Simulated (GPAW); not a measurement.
# Collinear magnetic orders of MnAs with GPAW, part 2 of 2

Aim: find out whether MnAs carries moments, and which collinear order costs least.

GPAW 26.7.0; PBE; plane waves with GPAW's PAW setups, scalar-relativistic.

So far, largest spin moment in the augmentation sphere (μB): step 2 (run 1 (ferro ++)) 3.10; step 3 (order 2, typed as antiferro +-) 2.94; step 4 (run 3 (antiferro q=(0,0,1/2) +-+-)) 3.02.

The database entry behind the starting cell differs from later determinations by our own check (0.1 to 0.3 % short, probably kX units), so it need not match the best structure at ambient conditions.

## Step 5: Order 4, typed as antiferro q=(0,1/2,0) +-+-

Reversing part of the moments tests the sign of the couplings between them.

This order needs a doubled cell of 8 atoms. Its mesh is chosen so that both cells sample the same points.

The input, order4.py:

```python
import json
import numpy as np
from ase import Atoms
from ase.parallel import paropen, parprint
from gpaw import GPAW

atoms = Atoms(['Mn', 'Mn', 'Mn', 'Mn', 'As', 'As', 'As', 'As'],
    cell=[[3.71, 0.0, 0.0],
         [-3.71, 6.4259085, 0.0],
         [0.0, 0.0, 5.691]],
    scaled_positions=[[0.0, 0.0, 0.0],
         [0.0, 0.5, 0.0],
         [0.0, 0.0, 0.5],
         [0.0, 0.5, 0.5],
         [0.33333333, 0.33333333, 0.25],
         [0.33333333, 0.83333333, 0.25],
         [0.66666667, 0.16666667, 0.75],
         [0.66666667, 0.66666667, 0.75]],
    pbc=True,
    magmoms=[3.5, -3.5, 3.5, -3.5, 0.0, 0.0, 0.0, 0.0])
atoms.calc = GPAW(mode={'name': 'pw', 'ecut': 550},
    xc='PBE',
    kpts={'size': (10, 5, 6), 'gamma': True},
    occupations={'name': 'fermi-dirac', 'width': 0.05},
    convergence={'density': 1e-05, 'energy': 1e-05},
    maxiter=200,
    symmetry={'tolerance': 1e-4},
    txt='order4.txt')
e = atoms.get_potential_energy(force_consistent=True)
res = {'free_energy': e, 'energy_sigma0': atoms.get_potential_energy(), 'fermi_energy': atoms.calc.get_fermi_level()}
res['moments'] = atoms.get_magnetic_moments().tolist()
res['total'] = atoms.get_magnetic_moment()
parprint('site moments (muB):', np.round(res['moments'], 3))
parprint(f"total moment: {res['total']:.3f} muB")
parprint(f'free energy: {e:.6f} eV')
atoms.calc.write('order4.gpw')
with paropen('results.json', 'w') as f:
    json.dump(res, f)
```

Started as:

```bash
OMP_NUM_THREADS=1 mpirun -n 4 gpaw python order4.py > order4.log
```

Numbers of over 12 decimals in the logs are rounded to 6 here.

Log:

```text
site moments (muB): [ 2.942 -2.942  2.942 -2.942  0.019 -0.019 -0.019  0.019]
total moment: -0.000 muB
free energy: -58.843916 eV

--- order4.txt ---
Input parameters:
  mode=PW(ecut=550),
  convergence={'density': 1e-05, 'energy': 1e-05},
  kpts=MonkhorstPack(size=(10, 5, 6), gamma=True),
  maxiter=200,
  occupations=Occupations(name='fermi-dirac', width=0.05),
  symmetry=Symmetry(tolerance=0.0001),
[...]
|         33 |         5.903 |     1.000 |         5.903 |     1.000 |
[...]
|         43 |         8.844 |     0.000 |         8.844 |     0.000 |
|         44 |         8.934 |     0.000 |         8.934 |     0.000 |
|         45 |         9.159 |     0.000 |         9.160 |     0.000 |
|        ... |               |           |               |           |
|         51 |        12.039 |     0.000 |        12.039 |     0.000 |

No gap
No difference between direct/indirect transitions


[key lines of the parts left out:]
Free energy:     -58.843916
Converged in 13 steps
dipole moment: (-16.559438, -28.681797, -25.401582)  # |e|*Ang
Fermi level: 7.750
```

Numbers from this step:

```yaml
magnetization: 0 μB
final_state: antiferromagnetic
largest_moment: 2.942 μB
```

It lies 64.5 meV a seeded atom over the first start, and its largest moment is 2.94 μB against 3.10 μB.

## Step 6: Order 5, typed as antiferro q=(0,1/2,0) +--+

Reversing part of the moments tests the sign of the couplings between them.

This order needs a doubled cell of 8 atoms. Its mesh is chosen so that both cells sample the same points.

order5.py is the script of step 5 with these lines changed:

```diff
@@ -19,3 +19,3 @@
     pbc=True,
-    magmoms=[3.5, -3.5, 3.5, -3.5, 0.0, 0.0, 0.0, 0.0])
+    magmoms=[3.5, -3.5, -3.5, 3.5, 0.0, 0.0, 0.0, 0.0])
 atoms.calc = GPAW(mode={'name': 'pw', 'ecut': 550},
@@ -27,3 +27,3 @@
     symmetry={'tolerance': 1e-4},
-    txt='order4.txt')
+    txt='order5.txt')
 e = atoms.get_potential_energy(force_consistent=True)
@@ -35,3 +35,3 @@
 parprint(f'free energy: {e:.6f} eV')
-atoms.calc.write('order4.gpw')
+atoms.calc.write('order5.gpw')
 with paropen('results.json', 'w') as f:
```

Started as:

```bash
OMP_NUM_THREADS=1 mpirun -n 4 gpaw python order5.py > order5.log
```

Log:

```text
site moments (muB): [ 3.072 -3.072 -3.072  3.072  0.     0.     0.     0.   ]
total moment: -0.000 muB
free energy: -58.733244 eV

--- order5.txt ---
Input parameters:
  mode=PW(ecut=550),
  convergence={'density': 1e-05, 'energy': 1e-05},
  kpts=MonkhorstPack(size=(10, 5, 6), gamma=True),
  maxiter=200,
  occupations=Occupations(name='fermi-dirac', width=0.05),
  symmetry=Symmetry(tolerance=0.0001),
[...]
|         33 |         5.818 |     1.000 |         5.818 |     1.000 |
[...]
|         43 |         8.580 |     0.000 |         8.580 |     0.000 |
|         44 |         8.661 |     0.000 |         8.661 |     0.000 |
|         45 |         9.204 |     0.000 |         9.204 |     0.000 |
|        ... |               |           |               |           |
|         51 |        11.885 |     0.000 |        11.885 |     0.000 |

No gap
No difference between direct/indirect transitions

[key lines of the parts left out:]
Free energy:     -58.733244
Converged in 13 steps
dipole moment: (-16.563429, -28.688781, -25.407721)  # |e|*Ang
Fermi level: 7.879
```

This step gave:

```
magnetization  : 0 μB
final state    : antiferromagnetic
largest moment : 3.072 μB
```

It lies 92.1 meV a seeded atom over the first start, and its largest moment is 3.07 μB against 3.10 μB.

## Step 7: Start 6: no spin polarisation

A run without seeds gives the energy of the state without moments.

The input, nospin.py:

```python
import json
import numpy as np
from ase import Atoms
from ase.parallel import paropen, parprint
from gpaw import GPAW

atoms = Atoms(['Mn', 'Mn', 'As', 'As'],
    cell=[[3.71, 0.0, 0.0],
         [-1.855, 3.21295425, 0.0],
         [0.0, 0.0, 5.691]],
    scaled_positions=[[0.0, 0.0, 0.0],
         [0.0, 0.0, 0.5],
         [0.33333333, 0.66666667, 0.25],
         [0.66666667, 0.33333333, 0.75]],
    pbc=True)
atoms.calc = GPAW(mode={'name': 'pw', 'ecut': 550},
    xc='PBE',
    kpts={'size': (10, 10, 6), 'gamma': True},
    occupations={'name': 'fermi-dirac', 'width': 0.05},
    convergence={'density': 1e-05, 'energy': 1e-05},
    maxiter=200,
    symmetry={'tolerance': 1e-4},
    txt='nospin.txt')
e = atoms.get_potential_energy(force_consistent=True)
res = {'free_energy': e, 'energy_sigma0': atoms.get_potential_energy(), 'fermi_energy': atoms.calc.get_fermi_level()}
parprint(f'free energy: {e:.6f} eV')
atoms.calc.write('nospin.gpw')
with paropen('results.json', 'w') as f:
    json.dump(res, f)
```

Started as:

```bash
OMP_NUM_THREADS=1 mpirun -n 4 gpaw python nospin.py > nospin.log
```

Log:

```text
free energy: -28.014056 eV

--- nospin.txt ---
Input parameters:
  mode=PW(ecut=550),
  convergence={'density': 1e-05, 'energy': 1e-05},
  kpts=MonkhorstPack(size=(10, 10, 6), gamma=True),
  maxiter=200,
  occupations=Occupations(name='fermi-dirac', width=0.05),
  symmetry=Symmetry(tolerance=0.0001),
  xc=XC(name='PBE')

Diagonalizing LCAO Hamiltonian
Converting LCAO to pw mode

            As

       Mns

       Mn

[...]
|        ... |               |           |
|         10 |         1.558 |     2.000 |
|         11 |         4.406 |     2.000 |
|         12 |         4.406 |     2.000 |
|         13 |         5.499 |     2.000 |
[...]
|         23 |         9.084 |     0.000 |
|         24 |        11.360 |     0.000 |
|         25 |        11.360 |     0.000 |
|        ... |               |           |
|         27 |        13.088 |     0.000 |

No gap
No difference between direct/indirect transitions

[key lines of the parts left out:]
Free energy:     -28.014056
Converged in 13 steps
dipole moment: (-8.304062, -14.383058, -12.738125)  # |e|*Ang
Fermi level: 7.376
```

Numbers from this step:

* final state: non-magnetic (no spin polarisation)

It lies 768 meV a seeded atom over the first start.

## Step 8: The states side by side

These are free energies at a smearing of 0.05 eV, so its entropy term is in the differences. They are divided by the number of seeded atoms, so that cells of unlike size compare. Wavevectors q in the names are fractions of the reciprocal vectors of the first run's cell.

Orders:

```csv
start,final state,typed order kept,energy over the lowest (meV a seeded atom),largest site moment (μB),net moment (μB a primitive cell),mesh matched
ferro ++,ferromagnetic,yes,0,3.1,6.193,yes
antiferro +-,antiferromagnetic,yes,64.63,2.941,8.29e-5,yes
"antiferro q=(0,0,1/2) +-+-",antiferromagnetic,yes,10.42,3.024,0,yes
"antiferro q=(0,1/2,0) +-+-",antiferromagnetic,yes,64.46,2.942,0,yes
"antiferro q=(0,1/2,0) +--+",antiferromagnetic,yes,92.12,3.072,0,yes
no spin polarisation,non-magnetic,-,768.4,0,0,yes
```

## Step 9: Results

| Quantity | Value |
| --- | --- |
| lowest state found | ferromagnetic (typed ferro ++) |
| largest site moment | 3.10 μB |
| next state | antiferromagnetic, 10.4 meV a seeded atom higher |
| energy gained by spin polarisation | 768 meV a seeded atom |

In words: The lowest state found is ferromagnetic, reached from the start ferro ++, with moments up to 3.10 μB. The next state costs 10 meV a seeded atom. Forming the largest moments gains far more than ordering them, so they should outlast the ordering temperature. Only 6 starts are shown; other collinear patterns, canted and longer-period orders are not. A measured saturation moment is set beside the cell's net spin moment, without the orbital part, divided by the number of magnetic atoms.

Comparison with the measured values:

| quantity | measured | PBE |
| --- | --- | --- |
| moment (Mn) (μB) | 3.4 | 3.10 (-8.9 %) |

Measured values from arxiv:2408.07781 (2024).

**Verdict.** The moment is off by -8.9 %. No cell relaxation is part of this session.

[Logs and program files are shortened in this print: banners, set-up blocks, solver, clock and traceback lines can be left out without a mark of their own.]

[Logs are printed without paths, hosts, clocks, repeated set-up lines and the standing remarks that a program may print on its own settings, such as how far it seeks lower states.]

[Hosts, paths, dates, database ids (printed as entryN), source tags and the programs' standing remarks are cut or masked in the printed files.]

[Where a cell is said to come from a database of computed structures, the database is the Materials Project.]
